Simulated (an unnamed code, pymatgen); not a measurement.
# LuPO4: relaxed cells against the measured structure, part 2 of 2

The experiment: a structure determination of LuPO4 (doi:10.2138/am.2009.2899, 2009; from the Crystallography Open Database) gives coordinates of symmetry I4_1/amd and, in the standard setting, a = 6.7895 Å, c = 5.9560 Å, at 298.15 K. Of 2 other database entries left by a screen for date, conditions and known doubts (one for each paper, copies merged, outliers from papers on other subjects dropped), 2 agree within 0.3 % on the edges; their volumes differ by -0.3 to +0.1 %. The database also has entries of this formula in I4_1/a, which weren't examined. The calculations give a static lattice, without the thermal and zero-point expansion that the measured cell holds, so a cell somewhat smaller than measured can be the better one. How near does each level of theory come, and at what cost?

Plane-wave DFT relaxations.

So far, conv a (Å): step 2 (PBEsol, the base run) 6.79; step 3 (r2SCAN, cutoff 500 eV) 6.80.

## Step 4: LDA

Level of this step: DFT, LDA, plane waves, PAW files of the set soft_1, scalar-relativistic, no spin, cell and ions relaxed at zero pressure, no thermal or zero-point expansion; PAW set soft_1 (unnamed code).

LDA binds too strongly as a rule, so it should give a small cell.

File input.yaml:

```yaml
crystal:
  lattice:
    - [-3.39475, 3.39475, 2.978]
    - [3.39475, -3.39475, 2.978]
    - [3.39475, 3.39475, -2.978]
  atoms:
    - { symbol: Lu, position: [0.75, 0.25, 0.5] }
    - { symbol: Lu, position: [0.0, 0.0, 0.0] }
    - { symbol: P, position: [0.5, 0.5, 0.0] }
    - { symbol: P, position: [0.25, 0.75, 0.5] }
    - { symbol: O, position: [0.519, 0.3413, 0.1777] }
    - { symbol: O, position: [0.0913, 0.4136, 0.3223] }
    - { symbol: O, position: [0.1636, 0.3413, 0.8223] }
    - { symbol: O, position: [0.0913, 0.769, 0.6777] }
    - { symbol: O, position: [0.231, 0.9087, 0.3223] }
    - { symbol: O, position: [0.6587, 0.481, 0.8223] }
    - { symbol: O, position: [0.5864, 0.9087, 0.6777] }
    - { symbol: O, position: [0.6587, 0.8364, 0.1777] }
kpoints:
  mp_grid: { grid: [6, 6, 6] }
scf:
  occupations: { method: fermi_dirac, width: 0.05 }
hamiltonian:
  xc: lda
  pseudopotentials: { kind: paw, paw: { folder: soft_1 }, xc_functional: pbe }
relax:
  f_tol: 0.01
  max_steps: 60
  cell: { stress_tol: 0.02 }
output:
  forces: true
  stress: true
```

Run with:

```bash
dft run input.yaml --threads 4 --pin off --max-ram 8192MiB --backend cpu --events-out ev --progress --plain --runs-dir out
```

Numbers of over 12 decimals in the logs are rounded to 6 here.

The log of the run:

```text
[...]
Crystal: 12 atoms, lattice volume = 137.278 Å³
Basis set: ecut = 420 eV, 2709 PW (Γ)
Bands: 66, of which v1, the nominal top of the filled ones, is band 54 counted from 1 (53 counted from 0)
Symmetry: 16 space group operations
[...]
k-points: 30 of 216
[...]
- { symbol: O, position: [0.514253, 0.336113, 0.178140] }
    - { symbol: O, position: [0.086113, 0.407973, 0.321860] }
    - { symbol: O, position: [0.157973, 0.336113, 0.821860] }
    - { symbol: O, position: [0.086113, 0.764253, 0.678140] }
    - { symbol: O, position: [0.235747, 0.913887, 0.321860] }
    - { symbol: O, position: [0.663887, 0.485747, 0.821860] }
    - { symbol: O, position: [0.592027, 0.913887, 0.678140] }
    - { symbol: O, position: [0.663887, 0.842027, 0.178140] }
[key lines of the parts left out:]
SCF converged after 7 iterations
Free energy (F): -34898.127010 eV
Fermi energy:    11.769340 eV
P = ⅓ Tr σ = -0.0055 GPa (-0.055 kbar)
```

Elapsed: 26 s, on 4 threads of Intel Xeon Platinum 8488C (Sapphire Rapids), shared host; peak memory 0.71 GiB; 1.7 min of CPU time.

Conventional cell: a = 6.7100 Å (-1.17 %), c = 5.8938 Å (-1.04 %); volume 11.057 Å³ an atom.

LDA: volume error -3.3 %, against -0.2 % for PBEsol; the edges move by 1.23 % at most.

## Step 5: r2SCAN+rVV10

A dispersion term is added to r2SCAN, to see how much it pulls the cell in. rVV10 is a nonlocal functional of the density, not a sum over atom pairs. The cutoff is 500 eV.

input.yaml: that of step 4 with these lines changed.

```diff
@@ -23,4 +23,5 @@
 hamiltonian:
-  xc: lda
-  pseudopotentials: { kind: paw, paw: { folder: soft_1 }, xc_functional: pbe }
+  xc: r2scan
+  pseudopotentials: { kind: paw, paw: { folder: soft_1 } }
+  dispersion: rvv10
 relax:
```

The log of the run:

```text
[...]
Crystal: 12 atoms, lattice volume = 137.278 Å³
Basis set: ecut = 500 eV, 3531 PW (Γ), exchange–correlation on 192×192×192 points (64 copies of the dense FFT grid, shifted against one another)
Bands: 66, of which v1, the nominal top of the filled ones, is band 54 counted from 1 (53 counted from 0)
Symmetry: 16 space group operations
[...]
k-points: 30 of 216
[...]
- { symbol: O, position: [0.515226, 0.337957, 0.177268] }
    - { symbol: O, position: [0.087957, 0.410689, 0.322732] }
    - { symbol: O, position: [0.160689, 0.337957, 0.822732] }
    - { symbol: O, position: [0.087957, 0.765226, 0.677268] }
    - { symbol: O, position: [0.234774, 0.912043, 0.322732] }
    - { symbol: O, position: [0.662043, 0.484774, 0.822732] }
    - { symbol: O, position: [0.589311, 0.912043, 0.677268] }
    - { symbol: O, position: [0.662043, 0.839311, 0.177268] }
[key lines of the parts left out:]
SCF converged after 6 iterations
Free energy (F): -35565.212491 eV
Fermi energy:    11.643252 eV
P = ⅓ Tr σ = 0.0058 GPa (0.058 kbar)
```

The job ended after 49 s (4 threads; peak memory 1.3 GiB; 3.1 min of CPU time).

Conventional cell: a = 6.7689 Å (-0.30 %), c = 5.9469 Å (-0.15 %); volume 11.353 Å³ an atom.

r2SCAN+rVV10: volume error -0.8 %, against +0.2 % for r2SCAN; the edges move by 0.41 % at most.

## Step 6: r2SCAN-D4

Semilocal functionals miss long-range dispersion, so an attractive term is added, which should shrink the cell. D4 scales its coefficients with the atomic charges, which D3 doesn't. The cutoff is 500 eV.

input.yaml: that of step 5 with these lines changed.

```diff
@@ -25,3 +25,3 @@
   pseudopotentials: { kind: paw, paw: { folder: soft_1 } }
-  dispersion: rvv10
+  dispersion: d4
 relax:
```

The log of the run:

```text
[...]
Crystal: 12 atoms, lattice volume = 137.278 Å³
Basis set: ecut = 500 eV, 3531 PW (Γ), exchange–correlation on 180×180×180 points (64 copies of the dense FFT grid, shifted against one another)
Bands: 66, of which v1, the nominal top of the filled ones, is band 54 counted from 1 (53 counted from 0)
Symmetry: 16 space group operations
[...]
k-points: 30 of 216
[...]
- { symbol: O, position: [0.514939, 0.337950, 0.176989] }
    - { symbol: O, position: [0.087950, 0.410961, 0.323011] }
    - { symbol: O, position: [0.160961, 0.337950, 0.823011] }
    - { symbol: O, position: [0.087950, 0.764939, 0.676989] }
    - { symbol: O, position: [0.235061, 0.912050, 0.323011] }
    - { symbol: O, position: [0.662050, 0.485061, 0.823011] }
    - { symbol: O, position: [0.589039, 0.912050, 0.676989] }
    - { symbol: O, position: [0.662050, 0.839039, 0.176989] }
[key lines of the parts left out:]
SCF converged after 6 iterations
Free energy (F): -35574.911434 eV
Fermi energy:    11.657109 eV
P = ⅓ Tr σ = 0.0037 GPa (0.037 kbar)
```

Elapsed: 37 s, on 4 threads; peak memory 1.1 GiB.

Conventional cell: a = 6.7764 Å (-0.19 %), c = 5.9455 Å (-0.18 %); volume 11.376 Å³ an atom.

r2SCAN-D4: volume error -0.6 %, against +0.2 % for r2SCAN; the edges move by 0.30 % at most.

## Step 7: All runs together

| run | Δa (%) | Δc (%) | c/a | ΔV (%) | largest atom shift from the start (Å) | wall time |
| --- | --- | --- | --- | --- | --- | --- |
| PBEsol | +0.06 | -0.28 | 0.8743 | -0.2 | 0.030 | 31 s |
| r2SCAN | +0.11 | -0.03 | 0.8760 | +0.2 | 0.021 | 34 s |
| LDA | -1.17 | -1.04 | 0.8784 | -3.3 | 0.031 | 26 s |
| r2SCAN+rVV10 | -0.30 | -0.15 | 0.8786 | -0.8 | 0.020 | 49 s |
| r2SCAN-D4 | -0.19 | -0.18 | 0.8774 | -0.6 | 0.020 | 37 s |

The measured c/a is 0.8772. Shifts are changes of fractional coordinates times the final cell. The unnamed code times are on 4 threads of Intel Xeon Platinum 8488C (Sapphire Rapids), shared host.

## Step 8: Outcome

| Property | Result |
| --- | --- |
| measured volume | 11.440 Å³ an atom |
| range over the levels shown, base settings | -3.3 to +0.2 % |
| a, PBEsol | 6.7936 Å (measured 6.7895 Å) |
| c, PBEsol | 5.9395 Å (measured 5.9560 Å) |

Among the levels shown here at base settings, nearest the measured volume is PBEsol (-0.2 %) and furthest LDA (-3.3 %). Thermal and zero-point motion add to the measured volume, from a few tenths of a percent in stiff or open networks to a few percent in soft salts, soft metals and crystals of the lightest elements, and a static lattice lacks it, so the fair target lies somewhat below the measured value, by an amount that wasn't calculated. The other entries differ from the reference by up to 0.3 % in volume. The order among levels that lie close together is therefore not settled, and convergence was looked at for the base level at most. PBEsol adds 3.2 points of volume to LDA, and both lie below the measurement. Dispersion changes the volume by -0.9 points in r2SCAN+rVV10 and -0.7 points in r2SCAN-D4. No denser mesh or higher cutoff was run at the base level, so convergence in that isn't shown. Entries of lower symmetry may be the phase that is stable on cooling, which a static calculation would prefer. Among the unnamed-code levels shown, wall times run from 26 s (LDA) to 49 s (r2SCAN+rVV10); they depend on the number of relaxation steps and on a shared host as well as on the functional. The series held 1 more run that this account leaves out. A further level at base settings is among them, so «nearest», «furthest» and the ranges hold for the levels shown alone.

[Logs are printed without paths, hosts, clocks, repeated set-up lines and the standing remarks that a program may print on its own settings, such as how far it seeks lower states.]

[Hosts, paths, dates, database ids (printed as entryN), source tags and the programs' standing remarks are cut or masked in the printed files.]

[Quantum ESPRESSO's closing line is left out.]
